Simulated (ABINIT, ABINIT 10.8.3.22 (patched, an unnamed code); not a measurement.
## KMgH3 (Pm-3m): G0W0 on several meshes in ABINIT

Aim: the GW shift of KMgH3 (Pm-3m) against the k mesh.

Program: ABINIT 10.8.3.22 (patched build). Level of theory: LDA and many-body steps on it, plane waves. Results are calculated unless marked as measured.

This is a report of a sequence of runs, with most program output left out.

**1. Starting point**

It takes space group Pm-3m (No. 221, cubic). The conventional cell has a = 4.025 Å, b = 4.025 Å, c = 4.025 Å, α = 90.00°, β = 90.00°, γ = 90.00°. K has 12 H at 2.85 Å nearest. Nearest to Mg lie 6 H at 2.01 Å. H has 2 Mg at 2.01 Å and 8 H at 2.85 Å and 4 K at 2.85 Å nearest. Farther neighbours are not listed.

The cell and positions come from the Crystallography Open Database and are kept as given unless a step says otherwise.

**2. Empty states on the mesh, 2×2×2 mesh, 126 bands**

This step: ABINIT 10.8.3.22 (patched build); DFT, LDA, plane waves, norm-conserving pseudopotentials.

The sums over transitions need many empty states on a uniform mesh; this step solves for them.

File run.abi:

```
acell 3*1.0 Angstrom
rprim 
  4.025000000000 0.000000000000 0.000000000000
  0.000000000000 4.025000000000 0.000000000000
  0.000000000000 0.000000000000 4.025000000000
ntypat 3
znucl 19 12 1
natom 5
typat 1 2 3 3 3
xred 
  0.000000000000 0.000000000000 0.000000000000
  0.500000000000 0.500000000000 0.500000000000
  0.000000000000 0.500000000000 0.500000000000
  0.500000000000 0.000000000000 0.500000000000
  0.500000000000 0.500000000000 0.000000000000
pp_dirpath "pseudos"
pseudos "K.upf, Mg.upf, H.upf"
ecut 38
ngkpt 2 2 2
nshiftk 1
shiftk 0 0 0
kptopt 1
chksymbreak 0
iscf -2
irdden 1
istwfk *1
nband 126
nbdbuf 10
tolwfr 1e-09
nstep 60
prtvol 0
indata_prefix "in"
outdata_prefix "out"
tmpdata_prefix "tmp"
```

On the command line:

```sh
> abinit run.abi > log
```

Run time: 64 s. Hardware: 1 MPI rank of Arm Neoverse V1, shared host; peak memory 0.11 GiB.

Numbers from this step:

```yaml
gap: 2.048 eV
k_of_the_valence_top: 0.5, 0, 0
k_of_the_conduction_bottom: 0.5, 0.5, 0.5
least_direct_gap: 4.216 eV
k_points_computed: 4
lowest_point_of_the_top_converged_band_above_the_valence_top: 70.7572 eV
```

On this mesh the gap is 2.048 eV.

The density comes from a self-consistent run that is not shown.

**3. Screening, 2×2×2 mesh, 54 bands, screening to 114.3 eV**

The RPA dielectric matrix is built and inverted for each q.

This step: RPA screening on LDA, plane waves, norm-conserving pseudopotentials.

run.abi: that of step 2 with these lines changed.

```diff
@@ -23,10 +23,11 @@
 chksymbreak 0
-iscf -2
-irdden 1
 istwfk *1
-nband 126
-nbdbuf 10
-tolwfr 1e-09
-nstep 60
-prtvol 0
+occopt 1
+irdwfk 1
+optdriver 3
+nband 54
+ecuteps 4.2
+inclvkb 2
+awtr 1
+symchi 1
 indata_prefix "in"
```

On the command line:

```sh
> abinit run.abi > log
```

Elapsed: 8.2 s, on 1 MPI rank; peak memory 0.17 GiB.

This step gave:

| Quantity | Value |
| --- | --- |
| ε∞ with local fields, on this mesh, along the program's q direction | 4.377 |
| the same without local fields | 4.916 |
| plasma frequency | 21.57 eV |
| plane waves in the screening matrix | 179 |

Local fields lower ε∞ by 11 %. On a Γ-centred mesh this coarse the value itself is usually too large, while a short band sum pulls it down.

**4. 2×2×2**

The self-energy is evaluated for the states that the input lists, and the levels follow from it, in one-shot runs by the linearised quasiparticle equation.

This step: G0W0 on LDA, plane waves, norm-conserving pseudopotentials.

run.abi: that of step 3 with these lines changed.

```diff
@@ -26,8 +26,19 @@
 irdwfk 1
-optdriver 3
+optdriver 4
 nband 54
+gwcalctyp 0
+ecutsigx 38
+symsigma 1
+nkptgw 3
+kptgw 
+  0.5000000000 0.0000000000 0.0000000000
+  0.5000000000 0.5000000000 0.5000000000
+  0.0000000000 0.0000000000 0.0000000000
+bdgw 
+  10 13
+  9 15
+  10 14
 ecuteps 4.2
-inclvkb 2
-awtr 1
-symchi 1
+irdscr 1
+ppmodel 1
 indata_prefix "in"
```

On the command line:

```sh
> abinit run.abi > log
```

It took 10 s on 1 MPI rank; peak memory 0.21 GiB.

This step gave:

| Property | Result |
| --- | --- |
| G0W0 gap on the points computed | 4.172 eV |
| starting gap on the mesh | 2.048 eV |
| k of the valence top | 0.5, 0, 0 |
| k of the conduction bottom | 0.5, 0.5, 0.5 |
| Z at the valence top | 0.786 |
| Z at the conduction bottom | 0.818 |
| least direct G0W0 gap on the computed points | 6.401 eV |

The gap on the mesh goes from 2.05 eV to 4.17 eV, a correction of +2.12 eV.

**5. Empty states on the mesh, 4×4×4 mesh, 58 bands**

This step: DFT, LDA, plane waves, norm-conserving pseudopotentials.

run.abi: that of step 4 with these lines changed.

```diff
@@ -18,3 +18,3 @@
 ecut 38
-ngkpt 2 2 2
+ngkpt 4 4 4
 nshiftk 1
@@ -23,22 +23,10 @@
 chksymbreak 0
+iscf -2
+irdden 1
 istwfk *1
-occopt 1
-irdwfk 1
-optdriver 4
-nband 54
-gwcalctyp 0
-ecutsigx 38
-symsigma 1
-nkptgw 3
-kptgw 
-  0.5000000000 0.0000000000 0.0000000000
-  0.5000000000 0.5000000000 0.5000000000
-  0.0000000000 0.0000000000 0.0000000000
-bdgw 
-  10 13
-  9 15
-  10 14
-ecuteps 4.2
-irdscr 1
-ppmodel 1
+nband 58
+nbdbuf 4
+tolwfr 1e-09
+nstep 60
+prtvol 0
 indata_prefix "in"
```

On the command line:

```sh
> abinit run.abi > log
```

The job ended after 50 s (1 MPI rank; peak memory 0.11 GiB).

This step gave:

| Item | Value |
| --- | --- |
| gap | 2.048 eV |
| k of the valence top | 0.5, 0, 0 |
| k of the conduction bottom | 0.5, 0.5, 0.5 |
| least direct gap | 4.216 eV |
| k points computed | 10 |
| lowest point of the top converged band, above the valence top | 36.30 eV |

On this mesh the gap is 2.048 eV.

**6. Screening, 4×4×4 mesh, 54 bands, screening to 114.3 eV**

This step: RPA screening on LDA, plane waves, norm-conserving pseudopotentials.

run.abi: that of step 5 with these lines changed.

```diff
@@ -23,10 +23,11 @@
 chksymbreak 0
-iscf -2
-irdden 1
 istwfk *1
-nband 58
-nbdbuf 4
-tolwfr 1e-09
-nstep 60
-prtvol 0
+occopt 1
+irdwfk 1
+optdriver 3
+nband 54
+ecuteps 4.2
+inclvkb 2
+awtr 1
+symchi 1
 indata_prefix "in"
```

On the command line:

```sh
> abinit run.abi > log
```

The job ended after 48 s (1 MPI rank; peak memory 0.3 GiB).

Numbers from this step:

- ε∞ with local fields, on this mesh, along the program's q direction: 3.547
- the same without local fields: 3.973
- plasma frequency: 21.57 eV
- plane waves in the screening matrix: 179

**7. 4×4×4**

This step: G0W0 on LDA, plane waves, norm-conserving pseudopotentials.

run.abi: that of step 6 with these lines changed.

```diff
@@ -26,8 +26,19 @@
 irdwfk 1
-optdriver 3
+optdriver 4
 nband 54
+gwcalctyp 0
+ecutsigx 38
+symsigma 1
+nkptgw 3
+kptgw 
+  0.5000000000 0.0000000000 0.0000000000
+  0.5000000000 0.5000000000 0.5000000000
+  0.0000000000 0.0000000000 0.0000000000
+bdgw 
+  10 13
+  9 15
+  10 14
 ecuteps 4.2
-inclvkb 2
-awtr 1
-symchi 1
+irdscr 1
+ppmodel 1
 indata_prefix "in"
```

On the command line:

```sh
> abinit run.abi > log
```

Elapsed: 22 s, on 1 MPI rank; peak memory 0.35 GiB.

This step gave:

```yaml
g0w0_gap_on_the_points_computed: 4.311 eV
starting_gap_on_the_mesh: 2.048 eV
k_of_the_valence_top: 0.5, 0, 0
k_of_the_conduction_bottom: 0.5, 0.5, 0.5
z_at_the_valence_top: 0.79
z_at_the_conduction_bottom: 0.824
least_direct_g0w0_gap_on_the_computed_points: 6.571 eV
```

Against G0W0 in ABINIT (2×2×2 mesh, 54 bands, screening to 114.3 eV, Godby-Needs plasmon pole), the gap moves by +0.139 eV.

**8. The runs together**

Times are wall times on 1 MPI rank of Arm Neoverse V1, shared host, good to a factor of about two. A run's time includes the screening step that it read.

| run | mesh | bands | screening cutoff (eV) | DFT gap (eV) | gap on the mesh (eV) | direct (eV) | ε∞ used | time |
| --- | --- | --- | --- | --- | --- | --- | --- | --- |
| 2×2×2 | 2×2×2 | 54 | 114.3 | 2.048 | 4.172 | 6.401 | 4.38 | 18 s |
| 4×4×4 | 4×4×4 | 54 | 114.3 | 2.048 | 4.311 | 6.571 | 3.55 | 70 s |

**9. Summary of results**

```
2×2×2        : 4.172 eV
4×4×4        : 4.311 eV
known limits : not at the basis limit; coarse k mesh
```

What this shows: 4×4×4: +0.139 eV against 2×2×2. Bands and cutoff are finite, so the gap is not at the basis limit. The miss can reach some tenths of an eV and take either sign; the mesh is an error of its own. In the G0W0 runs levels were corrected at 3 k points alone, so a gap called «on the mesh» is the least over those, and an edge elsewhere would be missed. The 2×2×2 mesh is coarse for this cell, which bears on the long-range parts of exchange and screening. This is the ideal cubic cell; many perovskites, halides above all, are cubic only on average, and local tilts or off-centring can widen the gap.

[Paths, hosts, dates, memory and timing lines, banners, echoed tables and standing remarks are left out of the program output.]

[Logs are printed without paths, hosts, clocks, repeated set-up lines and the standing remarks that a program may print on its own settings, such as how far it seeks lower states.]

[Runs of the session that timed out or met a known fault of the program may be left out.]

[Hosts, paths, dates, database ids (printed as entryN), source tags and the programs' standing remarks are cut or masked in the printed files.]

[G0W0 gaps are taken among the corrected bands and points alone; a level outside them can change the order at an edge.]

[Where the unnamed code stands beside ABINIT at settings called matched, ABINIT's density can come from a denser mesh and the files from another edition; pairs whose starting gaps differed by over 0.03 eV were left out, so agreement reads better than it is.]
